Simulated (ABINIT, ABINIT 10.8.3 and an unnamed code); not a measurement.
# Sr2H6Os (Fm-3m): one GW calculation in two programs

Aim: repeat a many-body step on Sr2H6Os (Fm-3m) in a second program.

Main program and level: ABINIT 10.8.3 and the unnamed code; PBEsol and many-body steps on it, plane waves.

Most raw output is cut from this account.

### 1. The structure

The structure is cubic, space group Fm-3m (No. 225). Conventional cell: a = 7.625 Å, b = 7.625 Å, c = 7.625 Å, α = 90.00°, β = 90.00°, γ = 90.00°. Sr has 12 H at 2.70 Å nearest. Nearest to H lie 1 Os at 1.72 Å and 4 H at 2.44 Å and 4 Sr at 2.70 Å. Nearest to Os lie 6 H at 1.72 Å. Farther neighbours are not listed.

The cell and positions are those that the Materials Project relaxed with its own functionals (PBE, PBE+U or r2SCAN), kept fixed. Spin-orbit coupling is left out unless a step names it.

### 2. Empty states on the mesh, 2×2×2 mesh, 221 bands

This step: ABINIT 10.8.3; DFT, PBEsol, plane waves, norm-conserving pseudopotentials.

The sums over transitions need many empty states on a uniform mesh; this step solves for them.

run.abi

```
acell 3*1.0 Angstrom
rprim 
  -0.000000000000 3.812277830000 3.812277830000
  3.812277830000 -0.000000000000 3.812277830000
  3.812277830000 3.812277830000 0.000000000000
ntypat 3
znucl 38 1 76
natom 9
typat 1 1 2 2 2 2 2 2 3
xred 
  0.750000000000 0.750000000000 0.750000000000
  0.250000000000 0.250000000000 0.250000000000
  0.773847590000 0.773847590000 0.226152410000
  0.226152410000 0.773847590000 0.226152410000
  0.773847590000 0.226152410000 0.226152410000
  0.226152410000 0.226152410000 0.773847590000
  0.773847590000 0.226152410000 0.773847590000
  0.226152410000 0.773847590000 0.773847590000
  0.000000000000 0.000000000000 0.000000000000
pp_dirpath "pseudos"
pseudos "Sr.upf, H.upf, Os.upf"
ecut 33
ngkpt 2 2 2
nshiftk 1
shiftk 0 0 0
kptopt 1
chksymbreak 0
iscf -2
irdden 1
istwfk *1
nband 221
nbdbuf 20
tolwfr 1e-09
nstep 60
prtvol 0
indata_prefix "in"
outdata_prefix "out"
tmpdata_prefix "tmp"
```

On the command line:

```console
$ OMP_NUM_THREADS=1 mpirun -n 4 abinit run.abi > log
```

Hardware: 4 MPI ranks of Arm Neoverse V2, shared host.

Numbers from this step:

```yaml
gap: 2.319 eV
k_of_the_valence_top: 0, 0, 0
k_of_the_conduction_bottom: 0.5, 0.5, 0
least_direct_gap: 2.383 eV
k_points_computed: 3
lowest_point_of_the_top_converged_band_above_the_valence_top: 70.4247 eV
```

On this mesh the gap is 2.319 eV.

The density comes from a self-consistent run that is not shown.

### 3. Screening, 2×2×2 mesh, 94 bands, screening to 114.3 eV

The RPA dielectric matrix is built and inverted for each q.

This step: RPA screening on PBEsol, plane waves, norm-conserving pseudopotentials.

run.abi, as its differences from that of step 2:

```diff
@@ -27,10 +27,11 @@
 chksymbreak 0
-iscf -2
-irdden 1
 istwfk *1
-nband 221
-nbdbuf 20
-tolwfr 1e-09
-nstep 60
-prtvol 0
+occopt 1
+irdwfk 1
+optdriver 3
+nband 94
+ecuteps 4.2
+inclvkb 2
+awtr 1
+symchi 1
 indata_prefix "in"
```

Numbers from this step:

```
ε∞ with local fields, on this mesh, along the program's q direction : 4.348
the same without local fields                                       : 5.329
plasma frequency                                                    : 22.86 eV
plane waves in the screening matrix                                 : 331
```

Local fields lower ε∞ by 18 %. On a Γ-centred mesh this coarse the value itself is usually too large, while a short band sum pulls it down.

### 4. ABINIT, norm-conserving, Godby-Needs plasmon pole

The self-energy is evaluated for the states that the input lists, and the levels follow from it, in one-shot runs by the linearised quasiparticle equation.

This step: G0W0 on PBEsol, plane waves, norm-conserving pseudopotentials.

run.abi, as its differences from that of step 3:

```diff
@@ -30,8 +30,17 @@
 irdwfk 1
-optdriver 3
+optdriver 4
 nband 94
+gwcalctyp 0
+ecutsigx 33
+symsigma 1
+nkptgw 2
+kptgw 
+  0.0000000000 0.0000000000 0.0000000000
+  0.5000000000 0.5000000000 0.0000000000
+bdgw 
+  19 24
+  20 23
 ecuteps 4.2
-inclvkb 2
-awtr 1
-symchi 1
+irdscr 1
+ppmodel 1
 indata_prefix "in"
```

This step gave:

* G0W0 gap on the points computed: 3.464 eV
* starting gap on the mesh: 2.319 eV
* k of the valence top: 0, 0, 0
* k of the conduction bottom: 0.5, 0.5, 0
* Z at the valence top: 0.797
* Z at the conduction bottom: 0.834
* least direct G0W0 gap on the computed points: 3.501 eV

The gap on the mesh goes from 2.32 eV to 3.46 eV, a correction of +1.14 eV.

### 5. Screening, 2×2×2 mesh, 94 bands, screening to 114.3 eV

This step: RPA screening on PBEsol, plane waves, norm-conserving pseudopotentials.

run.abi, as its differences from that of step 4:

```diff
@@ -30,17 +30,14 @@
 irdwfk 1
-optdriver 4
+optdriver 3
 nband 94
-gwcalctyp 0
-ecutsigx 33
-symsigma 1
-nkptgw 2
-kptgw 
-  0.0000000000 0.0000000000 0.0000000000
-  0.5000000000 0.5000000000 0.0000000000
-bdgw 
-  19 24
-  20 23
 ecuteps 4.2
-irdscr 1
-ppmodel 1
+inclvkb 2
+awtr 1
+symchi 1
+gwcalctyp 2
+nfreqre 16
+freqremax 40 eV
+nfreqim 8
+spmeth 1
+nomegasf 120
 indata_prefix "in"
```

Numbers from this step:

| Quantity | Value |
| --- | --- |
| ε∞ with local fields, on this mesh, along the program's q direction | 4.377 |
| the same without local fields | 5.372 |
| plasma frequency | 22.86 eV |
| plane waves in the screening matrix | 331 |

### 6. ABINIT, norm-conserving, contour deformation

This step: G0W0 on PBEsol, plane waves, norm-conserving pseudopotentials.

run.abi, as its differences from that of step 5:

```diff
@@ -30,14 +30,16 @@
 irdwfk 1
-optdriver 3
+optdriver 4
 nband 94
+gwcalctyp 2
+ecutsigx 33
+symsigma 1
+nkptgw 2
+kptgw 
+  0.0000000000 0.0000000000 0.0000000000
+  0.5000000000 0.5000000000 0.0000000000
+bdgw 
+  19 24
+  20 23
 ecuteps 4.2
-inclvkb 2
-awtr 1
-symchi 1
-gwcalctyp 2
-nfreqre 16
-freqremax 40 eV
-nfreqim 8
-spmeth 1
-nomegasf 120
+irdscr 1
 indata_prefix "in"
```

This step gave:

| Property | Result |
| --- | --- |
| G0W0 gap on the points computed | 3.429 eV |
| starting gap on the mesh | 2.319 eV |
| k of the valence top | 0, 0, 0 |
| k of the conduction bottom | 0.5, 0.5, 0 |
| Z at the valence top | 0.758 |
| Z at the conduction bottom | 0.809 |
| least direct G0W0 gap on the computed points | 3.465 eV |

Against G0W0 in ABINIT (2×2×2 mesh, 94 bands, screening to 114.3 eV, Godby-Needs plasmon pole), the gap moves by −0.035 eV.

### 7. The unnamed code, norm-conserving, Godby-Needs plasmon pole

This step: unnamed code; G0W0 on PBEsol, plane waves, norm-conserving pseudopotentials.

G0W0 replaces the xc potential by the self-energy, built once from these orbitals. Only a window of levels is corrected, while the sums run over the empty bands that the input names.

input.yaml

```yaml
crystal:
  lattice:
    - [0.0, 3.81227783, 3.81227783]
    - [3.81227783, 0.0, 3.81227783]
    - [3.81227783, 3.81227783, 0.0]
  atoms:
    - { symbol: Sr, position: [0.75, 0.75, 0.75] }
    - { symbol: Sr, position: [0.25, 0.25, 0.25] }
    - { symbol: H, position: [0.77384759, 0.77384759, 0.22615241] }
    - { symbol: H, position: [0.22615241, 0.77384759, 0.22615241] }
    - { symbol: H, position: [0.77384759, 0.22615241, 0.22615241] }
    - { symbol: H, position: [0.22615241, 0.22615241, 0.77384759] }
    - { symbol: H, position: [0.77384759, 0.22615241, 0.77384759] }
    - { symbol: H, position: [0.22615241, 0.77384759, 0.77384759] }
    - { symbol: Os, position: [0.0, 0.0, 0.0] }
kpoints:
  mp_grid: { grid: [2, 2, 2] }
hamiltonian:
  xc: pbesol
  pseudopotentials: { kind: nc, accuracy: standard }
scf:
  occupations: { method: fixed }
gw:
  n_empty_bands: 73
  ecut_chi: 114.29
  qp_bands: [v2, c2]
  qp_kpoints: [[0.0, 0.0, 0.0], [0.5, 0.5, 0.0]]
  screening: { model: godby_needs }
  pair_densities: pseudo
  plasmon_pole_fit_frequency: 22.8607
basis:
  ecutwfc: 897.98
```

On the command line:

```console
$ dft run input.yaml --threads 4 --pin off --max-ram 7372MiB --backend cpu --events-out ev --progress --plain --runs-dir out
```

It took 3.1 s on 4 threads; peak memory 0.51 GiB.

This step gave:

```
G0W0 gap on the points computed : 3.571 eV
starting gap on the mesh        : 2.337 eV
Z at the valence top            : 0.7891
Z at the conduction bottom      : 0.8243
k of the valence top            : 0, 0, 0
k of the conduction bottom      : 0, -0.5, -0.5
gap by the linearised equation  : 3.579 eV
```

Against G0W0 in ABINIT (2×2×2 mesh, 94 bands, screening to 114.3 eV, Godby-Needs plasmon pole), the gap moves by +0.107 eV.

### 8. The unnamed code, PAW, contour deformation

This step: G0W0 on PBEsol, plane waves, PAW.

input.yaml, as its differences from that of step 7:

```diff
@@ -19,3 +19,2 @@
   xc: pbesol
-  pseudopotentials: { kind: nc, accuracy: standard }
 scf:
@@ -27,6 +26,2 @@
   qp_kpoints: [[0.0, 0.0, 0.0], [0.5, 0.5, 0.0]]
-  screening: { model: godby_needs }
-  pair_densities: pseudo
-  plasmon_pole_fit_frequency: 22.8607
-basis:
-  ecutwfc: 897.98
+  screening: { model: contour_deformation }
```

The job ended after 1.8 s (4 threads; peak memory 0.37 GiB; 5.5 s of CPU time).

Numbers from this step:

```yaml
g0w0_gap_on_the_points_computed: 3.596 eV
starting_gap_on_the_mesh: 2.347 eV
z_at_the_valence_top: 0.7556
z_at_the_conduction_bottom: 0.8044
k_of_the_valence_top: 0, 0, 0
k_of_the_conduction_bottom: 0, -0.5, -0.5
gap_by_the_linearised_equation: 3.614 eV
```

Against G0W0 in ABINIT (2×2×2 mesh, 94 bands, screening to 114.3 eV, contour deformation), the gap moves by +0.167 eV.

### 9. The unnamed code, norm-conserving, contour deformation

This step: G0W0 on PBEsol, plane waves, norm-conserving pseudopotentials.

input.yaml, as its differences from that of step 8:

```diff
@@ -19,2 +19,3 @@
   xc: pbesol
+  pseudopotentials: { kind: nc, accuracy: standard }
 scf:
@@ -27 +28,4 @@
   screening: { model: contour_deformation }
+  pair_densities: pseudo
+basis:
+  ecutwfc: 897.98
```

Run time: 3.1 s. Hardware: 4 threads; peak memory 0.52 GiB.

Numbers from this step:

| Quantity | Value |
| --- | --- |
| G0W0 gap on the points computed | 3.539 eV |
| starting gap on the mesh | 2.337 eV |
| k of the valence top | 0, 0, 0 |
| k of the conduction bottom | 0, -0.5, -0.5 |
| gap by the linearised equation | 3.559 eV |

Against G0W0 in ABINIT (2×2×2 mesh, 94 bands, screening to 114.3 eV, contour deformation), the gap moves by +0.110 eV.

### 10. The runs together

Times are wall times on the hardware named with each run, good to a factor of about two.

```tsv
run	mesh	bands	screening cutoff (eV)	DFT gap (eV)	gap on the mesh (eV)	direct (eV)	ε∞ used	time
ABINIT, norm-conserving, Godby-Needs plasmon pole	2×2×2	94	114.3	2.319	3.464	3.501	4.35	-
ABINIT, norm-conserving, contour deformation	2×2×2	94	114.3	2.319	3.429	3.465	4.38	-
unnamed code, norm-conserving, Godby-Needs plasmon pole	2×2×2	94	114.29	2.337	3.571	-	4.35	3.1 s
unnamed code, PAW, contour deformation	2×2×2	94	114.29	2.347	3.596	-	4.34	1.8 s
unnamed code, norm-conserving, contour deformation	2×2×2	94	114.29	2.337	3.539	-	4.35	3.1 s
```

### 11. Summary of results

* ABINIT, norm-conserving, Godby-Needs plasmon pole: 3.464 eV
* ABINIT, norm-conserving, contour deformation: 3.429 eV
* the unnamed code, norm-conserving, Godby-Needs plasmon pole: 3.571 eV
* the unnamed code, PAW, contour deformation: 3.596 eV
* the unnamed code, norm-conserving, contour deformation: 3.539 eV
* known limits: not at the basis limit; no spin polarisation; d states lean on the start; no spin-orbit coupling; coarse k mesh

unnamed code, norm-conserving, Godby-Needs plasmon pole lies +0.107 eV from ABINIT, norm-conserving, Godby-Needs plasmon pole; the starts differ by +0.018 eV and the shifts by +0.089 eV. The unnamed code solves the quasiparticle equation for its root while ABINIT linearises it; linearised, the unnamed code gives 3.579 eV, +0.115 eV from ABINIT. The unnamed code, PAW, contour deformation lies +0.167 eV from ABINIT, norm-conserving, contour deformation; the starts differ by +0.028 eV and the shifts by +0.139 eV. The unnamed code solves the quasiparticle equation for its root while ABINIT linearises it; linearised, the unnamed code gives 3.614 eV, +0.185 eV from ABINIT. The unnamed code, norm-conserving, contour deformation lies +0.110 eV from ABINIT, norm-conserving, contour deformation; the starts differ by +0.018 eV and the shifts by +0.092 eV. The unnamed code solves the quasiparticle equation for its root while ABINIT linearises it; linearised, the unnamed code gives 3.559 eV, +0.130 eV from ABINIT. Rows with PAW differ in potentials and in the treatment of core-valence exchange; only pairs with norm-conserving files and the same frequency model test the programs themselves. The unnamed code builds its density on the GW mesh itself and its time holds the whole chain; ABINIT read a density from a denser mesh. Bands and cutoff are finite, so the gap is not at the basis limit. The miss can reach some tenths of an eV and take either sign; the mesh is an error of its own. In the G0W0 runs levels were corrected at 2 k points alone, so a gap called «on the mesh» is the least over those, and an edge elsewhere would be missed. The 2×2×2 mesh is coarse for this cell (its supercell is 11 Å along the shortest edge). The RPA ε∞ on it, from the PBEsol start, is 4.35; such meshes misread the long-range screening, most where the gap is narrow. The runs have no spin polarisation. For a closed low-spin shell that is the natural state; where a d or f shell is open it is a constraint, and the gap is then not the crystal's own. With d states at the gap, one-shot GW leans hard on its start. The many-body steps are scalar-relativistic: spin-orbit coupling is not in them.

[Paths, hosts, dates, memory and timing lines, banners, echoed tables and standing remarks are left out of the program output.]

[Logs are printed without paths, hosts, clocks, repeated set-up lines and the standing remarks that a program may print on its own settings, such as how far it seeks lower states.]

[Runs of the session that timed out or met a known fault of the program may be left out.]

[Hosts, paths, dates, database ids (printed as entryN), source tags and the programs' standing remarks are cut or masked in the printed files.]

[G0W0 gaps are taken among the corrected bands and points alone; a level outside them can change the order at an edge.]

[Where the unnamed code stands beside ABINIT at settings called matched, ABINIT's density can come from a denser mesh and the files from another edition; pairs whose starting gaps differed by over 0.03 eV were left out, so agreement reads better than it is.]
